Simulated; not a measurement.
**The AlP/GaP superlattice along [001]: levels across the interface**

How do the two sides of the AlP/GaP superlattice along [001] line up?

Calculated with an electronic-structure code; DFT, LDA, plane-wave PAW, default files, scalar-relativistic.

## Step 1: Set-up

The cell holds 16 atoms: 4 Al, 8 P and 4 Ga. Its edges and angles: a = 3.854 Å, b = 3.854 Å, c = 21.494 Å, α = 90.0°, β = 90.0°, γ = 90.0°. It derives from AlP and GaP. How the cell was made: superlattice; lower half AlP; upper half GaP; 8 atomic planes a side; in-plane lattice 5.4505 Å as the cubic edge. The structure's axis is c.

Structure file:

```cif
data_structure
_symmetry_space_group_name_H-M 'P 1'
_symmetry_Int_Tables_number 1
_cell_length_a 3.8541
_cell_length_b 3.8541
_cell_length_c 21.4944
_cell_angle_alpha 90.000
_cell_angle_beta 90.000
_cell_angle_gamma 90.000
_cell_volume 319.28
loop_
_atom_site_label
_atom_site_type_symbol
_atom_site_fract_x
_atom_site_fract_y
_atom_site_fract_z
_atom_site_occupancy
Al1 Al 0.00000 0.00000 0.99868 1
P2 P 0.50000 0.00000 0.06159 1
Al3 Al 0.50000 0.50000 0.12455 1
P4 P 0.00000 0.50000 0.18752 1
Al5 Al 0.00000 0.00000 0.25050 1
P6 P 0.50000 0.00000 0.31346 1
Al7 Al 0.50000 0.50000 0.37637 1
P8 P 0.00000 0.50000 0.43908 1
Ga9 Ga 0.00000 0.00000 0.50139 1
P10 P 0.50000 0.00000 0.56347 1
Ga11 Ga 0.50000 0.50000 0.62549 1
P12 P 0.00000 0.50000 0.68752 1
Ga13 Ga 0.00000 0.00000 0.74956 1
P14 P 0.50000 0.00000 0.81158 1
Ga15 Ga 0.50000 0.50000 0.87366 1
P16 P 0.00000 0.50000 0.93597 1
```

## Step 2: Layer-resolved bands, DOS and potential

The main run: states along the in-plane path, weighed by the side they lie on, with the projected DOS and the planar potential.

The input, input.yaml:

```yaml
crystal:
  lattice:
    - [3.8540855109, 0.0, 0.0]
    - [0.0, 3.8540855109, 0.0]
    - [0.0, 0.0, 21.4944118656]
  atoms:
    - { symbol: Al, position: [0.0, 0.0, -0.0013174391] }
    - { symbol: P, position: [0.5, 0.0, 0.0615917101] }
    - { symbol: Al, position: [0.5, 0.5, 0.1245529447] }
    - { symbol: P, position: [0.0, 0.5, 0.187524078] }
    - { symbol: Al, position: [0.0, 0.0, 0.2504952113] }
    - { symbol: P, position: [0.5, 0.0, 0.3134564459] }
    - { symbol: Al, position: [0.5, 0.5, 0.3763655952] }
    - { symbol: P, position: [0.0, 0.5, 0.4390752746] }
    - { symbol: Ga, position: [0.0, 0.0, 0.5013880831] }
    - { symbol: P, position: [0.5, 0.0, 0.5634678064] }
    - { symbol: Ga, position: [0.5, 0.5, 0.6254865008] }
    - { symbol: P, position: [0.0, 0.5, 0.687524078] }
    - { symbol: Ga, position: [0.0, 0.0, 0.7495616553] }
    - { symbol: P, position: [0.5, 0.0, 0.8115803497] }
    - { symbol: Ga, position: [0.5, 0.5, 0.873660073] }
    - { symbol: P, position: [0.0, 0.5, 0.9359728815] }
kpoints:
  mp_grid: { grid: [6, 6, 2] }
scf:
  occupations: { method: fermi_dirac, width: 0.02 }
  n_extra_bands: 17
hamiltonian:
  xc: lda
  pseudopotentials: { kind: paw }
output:
  forces: true
  stress: true
  write_potential: true
  volumetric_format: []
  efg: { contact_densities: true }
  dos:
    projected: true
    de: 0.05
    e_range: [-30, 12]
    nscf_kmesh: { grid: [10, 10, 2] }
    method: { smearing: { sigma: 0.1, scheme: gaussian } }
  eigenstates:
    kpoints:
      - [0.5, 0.5, 0.0]
      - [0.46428571, 0.46428571, 0.0]
      - [0.42857143, 0.42857143, 0.0]
      - [0.39285714, 0.39285714, 0.0]
      - [0.35714286, 0.35714286, 0.0]
      - [0.32142857, 0.32142857, 0.0]
      # [... 26 more points ...]
      - [0.5, 0.4, 0.0]
      - [0.5, 0.45, 0.0]
    e_range: [-8.0, 6.0]
    unfold:
      supercell_matrix: [[1, 0, 0], [0, 1, 0], [0, 0, 1]]
      layers: { axis: 3, edges: [0.12752, 0.31002, 0.62753, 0.81002] }
```

Command:

```sh
> dft run input.yaml --threads 4 --pin off --max-ram 10240MiB --backend cpu --events-out ev --progress --plain --runs-dir out
```

Numbers of over 12 decimals in the logs are rounded to 6 here.

The program printed:

```text
scf.n_extra_bands = 17 over 52 filled bands (N_el = 104.0): the run solves 69 bands
Engine: dft, aarch64-unknown-linux-gnu
Pseudopotentials: kind: paw
Pseudopotential: Al, paw, valence charge 3, recommended cutoff 420 eV (normal), Al.paw
Pseudopotential: P, paw, valence charge 5, recommended cutoff 420 eV (normal), P.paw
Pseudopotential: Ga, paw, valence charge 13, recommended cutoff 420 eV (normal), Ga.paw
Functional definition: SPW92
  exchange = slater_x
  correlation = pw_c
Crystal: 16 atoms, lattice volume = 319.277 Å³
Basis set: ecut = 420 eV, 6271 PW (Γ)
Bands: 69, of which v1, the nominal top of the filled ones, is band 52 counted from 1 (51 counted from 0)
Symmetry: 8 space group operations
Space group: P-4m2 (ITA 115), of the structure as read, at distance tolerance 6.8e-5 Å
k-points: 20 of 72
Non-local potential: Al, projectors of the file, l = 0: 2, l = 1: 2, l = 2: 1
Non-local potential: P, projectors of the file, l = 0: 2, l = 1: 2, l = 2: 2
Non-local potential: Ga, projectors of the file, l = 0: 2, l = 1: 2, l = 2: 3, l = 3: 1
PAW form: soft (Blöchl's): semilocal exchange-correlation on the pseudo side does not see the compensation charge
PAW frozen core: Al, regenerated for the run's functional, and the local potential with it (the file was generated under x = pbe(κ = 0.804, μ = 0.219515), c = pbe(β = 0.066725))
PAW frozen core: P, regenerated for the run's functional, and the local potential with it (the file was generated under x = pbe(κ = 0.804, μ = 0.219515), c = pbe(β = 0.066725))
PAW frozen core: Ga, regenerated for the run's functional, and the local potential with it (the file was generated under x = pbe(κ = 0.804, μ = 0.219515), c = pbe(β = 0.066725))
PAW one-centre angular grid: Al, 110 points (default); XC on 64 Gauss nodes
PAW one-centre angular grid: P, 110 points (default); XC on 64 Gauss nodes
PAW one-centre angular grid: Ga, 590 points (default); XC on 64 Gauss nodes
Initial density: superposition of atomic densities (neutral atoms: chi_scale 0, normalization atom), corrected by the library's trained network
Initial wavefunctions: pseudopotential atomic-orbital guess
Functional: x = slater, c = lda
SCF iter   1: F=—  HF=-22695.200569 eV  |F-HF|=—  |Δ(HF+E_count)|=         —  Δρ=5.63e-3  dr2=9.79e-2  ethr=1.77e-3  ⟨swp⟩=8.6  Hψ=6528  notcnv=0  defer=30
preconditioner: auto → Resta (q_TF=auto, 2.263 Å⁻¹)  ε∞=3.9  [insulator: Δε(μ)=1.174 eV  Ē_g=12.374 eV  σ=0.020 eV  W_gap=1.00  n_scr=58 (ndim 8)  ℏωp=21.2 eV  f_vac=0.000  D(μ)=0.00/eV (n_scr^D=0)  ε∞_Penn≈3.9]
SCF iter   2: F=—  HF=-22695.182088 eV  |F-HF|=—  |Δ(HF+E_count)|=   1.85e-2  Δρ=3.02e-3  dr2=2.82e-2  ethr=9.42e-5  ⟨swp⟩=2.2  Hψ=2152  notcnv=0  defer=187
SCF iter   3: F=—  HF=-22695.175558 eV  |F-HF|=—  |Δ(HF+E_count)|=   6.53e-3  Δρ=6.47e-4  dr2=9.33e-4  ethr=2.71e-5  ⟨swp⟩=2.6  Hψ=2049  notcnv=0  defer=196
SCF iter   4: F=—  HF=-22695.174890 eV  |F-HF|=—  |Δ(HF+E_count)|=   6.69e-4  Δρ=2.17e-4  dr2=1.27e-4  ethr=8.97e-7  ⟨swp⟩=2.0  Hψ=2297  notcnv=0  defer=196
SCF iter   5: F=—  HF=-22695.174868 eV  |F-HF|=—  |Δ(HF+E_count)|=   2.18e-5  Δρ=6.35e-5  dr2=1.66e-5  ethr=1.22e-7  ⟨swp⟩=2.3  Hψ=2206  notcnv=0  defer=196
SCF iter   6: F=—  HF=-22695.174740 eV  |F-HF|=—  |Δ(HF+E_count)|=   1.27e-4  Δρ=1.51e-5  dr2=9.75e-7  ethr=1.59e-8  ⟨swp⟩=2.5  Hψ=1781  notcnv=0  defer=196
SCF iter   7: F=-22695.174741 eV  HF=-22695.174741 eV  |F-HF|=1.67e-8  |Δ(HF+E_count)|=   2.99e-7  Δρ=3.28e-6  dr2=3.37e-8  ethr=9.62e-11  ⟨swp⟩=18.6  Hψ=11423  notcnv=0
SCF 1 converged in 7 iterations: F = -22695.174741 eV  dr2 = 3.37e-8
  greatest PAW one-centre occupation: 0.994 electrons in one spin orbital (limit 2), on the Ga atom at site 8 (counted from 0), in its partial waves of l = 2
NSCF: frozen V_eff on 42 k-points
NSCF: frozen V_eff on 34 k-points
SCF converged after 7 iterations
Free energy (F): -22695.174741 eV
Harris-Foulkes:  -22695.174741 eV  (|F-HF|=1.67e-8)
Internal energy: -22695.174741 eV  (E = F + TS)
E sigma→0 (E₀):  -22695.174741 eV
Fermi energy:    6.713412 eV
--- Per-component energies (eV) ---
  E_band       = -259.386048
  E_kinetic    = 1127.164159
  E_local      = -18705.714688  (includes V_loc(G=0)·N_el)
  E_nonlocal   = 2035.225566
  E_hartree    = 8932.735433
  E_xc         = -925.348282
  E_vxc        = -842.852531  (∫ρ·V_xc dr)
  E_paw        = -13746.014181  (= ΣΔE_a)
  E_vpaw       = -1738.683778  (= ΣTr[D̂ρ^β])
  E_aug_tail   = -0.000482  (compensation charges beyond the density's cutoff)
  E_ewald      = -1421.297862
  E_core_change = 8.075598  (= ΣΔE_core)
  E_smearing   = -0.000000  (= −TS)
  E_closure    = 0.000000  (closes the sum)
  Σ components = -22695.174741   (vs F -22695.174741, Δ=0.00e0)
--- Forces (eV/Å), atoms counted from 1 ---
  atom   1  Al     0.00000000     0.00000000    -0.00088077
  atom   2  P     -0.00000000     0.00000000    -0.00053268
  atom   3  Al     0.00000000     0.00000000     0.00065333
  atom   4  P     -0.00000000    -0.00000000     0.00000000
  atom   5  Al     0.00000000     0.00000000    -0.00065333
  atom   6  P     -0.00000000     0.00000000     0.00053268
  atom   7  Al     0.00000000     0.00000000     0.00088077
  atom   8  P     -0.00000000     0.00000000     0.00032582
  atom   9  Ga     0.00000000     0.00000000    -0.00049776
  atom  10  P     -0.00000000     0.00000000     0.00027489
  atom  11  Ga     0.00000000    -0.00000000    -0.00027457
  atom  12  P     -0.00000000     0.00000000     0.00000000
  atom  13  Ga     0.00000000     0.00000000     0.00027457
  atom  14  P     -0.00000000     0.00000000    -0.00027489
  atom  15  Ga     0.00000000    -0.00000000     0.00049776
  atom  16  P     -0.00000000     0.00000000    -0.00032582
  max |Σ_I F_I| component: 1.11e-16 eV/Å
--- Stress (GPa, compression-positive) ---
       -0.858792       0.000000       0.000000
        0.000000      -0.858792       0.000000
        0.000000       0.000000      -0.003936
  P = ⅓ Tr σ = -0.5738 GPa (-5.738 kbar)
--- PAW observables at the nuclei: V_zz in 10²¹ V/m², potentials from the cell's mean, atoms counted from 1 ---
  atom   1  Al V_zz =    -0.164625   η = 0.3455   by run symmetry: allowed
            electrostatic potential = -1228.389937 V   contact ρ = 9984.455356 e/Å³
  atom   2  P  V_zz =    -0.068031   η = 0.3638   by run symmetry: allowed
            electrostatic potential = -1494.720416 V   contact ρ = 15877.454047 e/Å³
  atom   3  Al V_zz =    +0.095211   η = 0.0358   by run symmetry: allowed
            electrostatic potential = -1228.319978 V   contact ρ = 9984.414503 e/Å³
  atom   4  P  V_zz =    -0.010710   η = 0.0000   by run symmetry: allowed
            electrostatic potential = -1494.716615 V   contact ρ = 15877.430090 e/Å³
  atom   5  Al V_zz =    +0.095211   η = 0.0358   by run symmetry: allowed
            electrostatic potential = -1228.319978 V   contact ρ = 9984.414503 e/Å³
  atom   6  P  V_zz =    -0.068031   η = 0.3638   by run symmetry: allowed
            electrostatic potential = -1494.720416 V   contact ρ = 15877.454047 e/Å³
  atom   7  Al V_zz =    -0.164625   η = 0.3455   by run symmetry: allowed
            electrostatic potential = -1228.389937 V   contact ρ = 9984.455356 e/Å³
  atom   8  P  V_zz =    +2.193921   η = 0.9997   by run symmetry: allowed
            electrostatic potential = -1494.418018 V   contact ρ = 15878.338306 e/Å³
  atom   9  Ga V_zz =    -0.510741   η = 0.9971   by run symmetry: allowed
            electrostatic potential = -4129.508468 V   contact ρ = 186466.092110 e/Å³
  atom  10  P  V_zz =    -0.170695   η = 0.4890   by run symmetry: allowed
            electrostatic potential = -1494.081670 V   contact ρ = 15879.333393 e/Å³
  atom  11  Ga V_zz =    +0.558318   η = 0.0532   by run symmetry: allowed
            electrostatic potential = -4129.534358 V   contact ρ = 186466.277545 e/Å³
  atom  12  P  V_zz =    -0.133700   η = 0.0000   by run symmetry: allowed
            electrostatic potential = -1494.085150 V   contact ρ = 15879.350718 e/Å³
  atom  13  Ga V_zz =    +0.558318   η = 0.0532   by run symmetry: allowed
            electrostatic potential = -4129.534358 V   contact ρ = 186466.277545 e/Å³
  atom  14  P  V_zz =    -0.170695   η = 0.4890   by run symmetry: allowed
            electrostatic potential = -1494.081670 V   contact ρ = 15879.333393 e/Å³
  atom  15  Ga V_zz =    -0.510741   η = 0.9971   by run symmetry: allowed
            electrostatic potential = -4129.508468 V   contact ρ = 186466.092110 e/Å³
  atom  16  P  V_zz =    +2.193921   η = 0.9997   by run symmetry: allowed
            electrostatic potential = -1494.418018 V   contact ρ = 15878.338306 e/Å³
--- Band table (eV; the first three rows and the last of 20) ---
  k-point 0: bands = [... 48 lower, 5.4390, 6.0724, 6.0724, 6.1176, 7.3245, 7.5961, 7.6934, 7.9773, ... 13 higher]
  k-point 1: bands = [... 48 lower, 5.7071, 5.8367, 6.0031, 6.0031, 7.3150, 7.6178, 7.8028, 7.8692, ... 13 higher]
  k-point 2: bands = [... 48 lower, 5.4536, 5.6892, 5.7592, 5.9768, 7.8027, 8.1646, 8.1937, 8.7698, ... 13 higher]
  k-point 19: bands = [... 48 lower, 3.4764, 3.4764, 3.4853, 3.5170, 7.5965, 7.6685, 7.9775, 8.0119, ... 13 higher]
```

Wall time 70 s (4 threads of Arm Neoverse V1, shared host); peak memory 1.2 GiB.

This step gave:

- free energy: -22695.1747 eV
- Fermi energy: 6.713 eV
- symmetry operations: 8
- pressure: -0.5738 GPa
- gap on the k-mesh: 1.197 eV
- zero of energy: valence-band maximum
- share of occupied states in no projected shell: 0.0041 of the occupied states in the window

A(k,E), total over k along the path and E. Zero: valence-band maximum.

Ten even steps from '_' (0.2 eV⁻¹) to '@' (11.6 eV⁻¹), each cell a mean:
```
__..--------::==**##**==****++**==::--............::==------::--==..__
====::--==++**++--==**++----------++::::......--==========::::__..====
==----====--::__....--==++--::--++==----==++++====::::======--::::--==
--======--::....______--==++++++--::--======--::..::..__..==**++**==--
::::::::....____________----------::....______....__________..::::::::
::::..____________________::::::..______________________________..::::
______________________________________________________________________
________________________....::....____________________________________
__________________::::--====--======----::..__________________________
______________::====----================++++++**++--..________________
__________..==++----==++----==--::----++++##%%%%%%@@%%++::..__________
______..==##++--::--::::++++++****==++==++==--------++##**##==..______
==++**%%**----==--==++**++++**++++++----....::::----==**====**%%##++==
@@@@@@**==--....--==++++==--::----==--::::::::..__....--##**==++##%%@@
##**==::::--==**++**--....::::::..::--::::..__..::::::..::++##++++####
..::--========++==....::..______..::..--::::..______________..----::..
________..::--....::..______________::__::......______________________
______..--::::::::..____..........____::..::....::::::::::....________
----==------::::........................--::::--::::::::----======----
::....::::..........__________________....::::::------------::......::
::::----::::........__________________....::::::::::::::::::--====::::
--::....________________________________________________________..::--
```
Columns: k along the path (Å⁻¹) from 0 to 2.78; rows upwards: E (eV) from -7.10 to 3.96.

A(k,E), AlP middle over k along the path and E. Zero: valence-band maximum.

Values in eV⁻¹, 12 rows by 16 columns, each cell a mean:
```
0.60 0.70 0.91 1.16 1.18 1.10 1.08 0.96 0.72 0.41 0.57 0.95 1.05 0.71 0.58 0.62
0.86 0.82 0.81 0.34 0.43 0.82 0.77 0.80 0.61 0.88 0.79 0.50 0.60 0.95 0.79 0.85
0.74 0.68 0.30 0.09 0.06 0.45 0.68 0.56 0.38 0.16 0.15 0.15 0.07 0.26 0.72 0.74
0.17 0.09 0.05 0.04 0.05 0.10 0.26 0.15 0.08 0.06 0.05 0.05 0.04 0.05 0.08 0.17
0.05 0.05 0.05 0.09 0.27 0.52 0.59 0.57 0.45 0.26 0.15 0.12 0.07 0.05 0.04 0.05
0.07 0.09 0.28 0.79 0.95 1.07 1.14 1.00 1.03 1.31 1.52 1.43 0.76 0.21 0.08 0.07
0.58 1.04 1.23 0.94 0.91 1.19 1.43 1.35 1.03 0.76 0.68 0.90 1.33 1.25 1.00 0.58
1.84 1.18 0.76 0.82 1.17 0.78 0.58 0.68 0.75 0.54 0.39 0.36 0.67 1.24 1.34 1.86
0.52 0.70 0.90 0.95 0.51 0.40 0.22 0.37 0.48 0.52 0.32 0.13 0.13 0.22 0.54 0.51
0.31 0.67 0.87 0.68 0.49 0.36 0.38 0.37 0.50 0.54 0.56 0.62 0.67 0.74 0.52 0.30
1.14 0.80 0.43 0.25 0.20 0.15 0.12 0.14 0.26 0.55 0.81 0.85 0.82 0.78 0.99 1.15
0.08 0.06 0.04 0.04 0.04 0.05 0.06 0.05 0.04 0.05 0.10 0.12 0.10 0.07 0.06 0.08
```
Columns: k along the path (Å⁻¹) from 0 to 2.78; rows upwards: E (eV) from -7.10 to 3.96.

A(k,E), GaP middle over k along the path and E. Zero: valence-band maximum.

Ten even steps from '_' (0.04 eV⁻¹) to '@' (2.06 eV⁻¹), each cell a mean:
```
__..----====::==**@@**==********++::::....________..::----==----==..__
====----==++**++----@@**----------==....______....::----++--::__..++==
++==--====--::__....--****--::--**++==------======----======----::--++
--==++==::......______--++++**++==--==++++++==::::--..__..--++****==--
::::........____________--======--::..______....::____________..::::::
....______________________..::..__________________________________....
______________________________________________________________________
______________________....::--::....__________________________________
__________________::--++**++==++++++++==::....________________________
______________::++==--::----==--------==++++******==::________________
__________..====------==----==--::----==++**%%####@@%%++--..__________
______..==##++--::::::::++++==++++====--====--------++****##==..______
====++%%**----==--====**==++++++++++----....::::::--==++--==**%%**====
@@@@@@**==--....--==++++++==--======--::::::::..____..--##++==++##@@@@
@@##==::::--==++++##==::..::::::::::--::::..__..::::::..::****++**%%@@
::::==++++====++++....::..______..::..--::::..______________..----::::
________....--::..::..______________::__::..__________________________
__________::......__________..________::__::..__........______________
________::::::..........................::..::::............__________
____..==--::::::......______________..::::::::--======++++++==..______
==++##++====--::::::................::::--==++++++++++++++**##@@%%++==
**++--::..______________________________________....__________..::++**
```
Columns: k along the path (Å⁻¹) from 0 to 2.78; rows upwards: E (eV) from -7.10 to 3.96.

[end of part 1 of 3]

[Logs are printed without paths, hosts, clocks, repeated set-up lines and the standing remarks that a program may print on its own settings, such as how far it seeks lower states.]

[Hosts, paths, dates, database ids (printed as entryN), source tags and the programs' standing remarks are cut or masked in the printed files.]

[Maps of the electrostatic potential energy from the program leave out the sawtooth potential of an applied field or a dipole correction, so their vacuum need not be flat; work functions include it.]
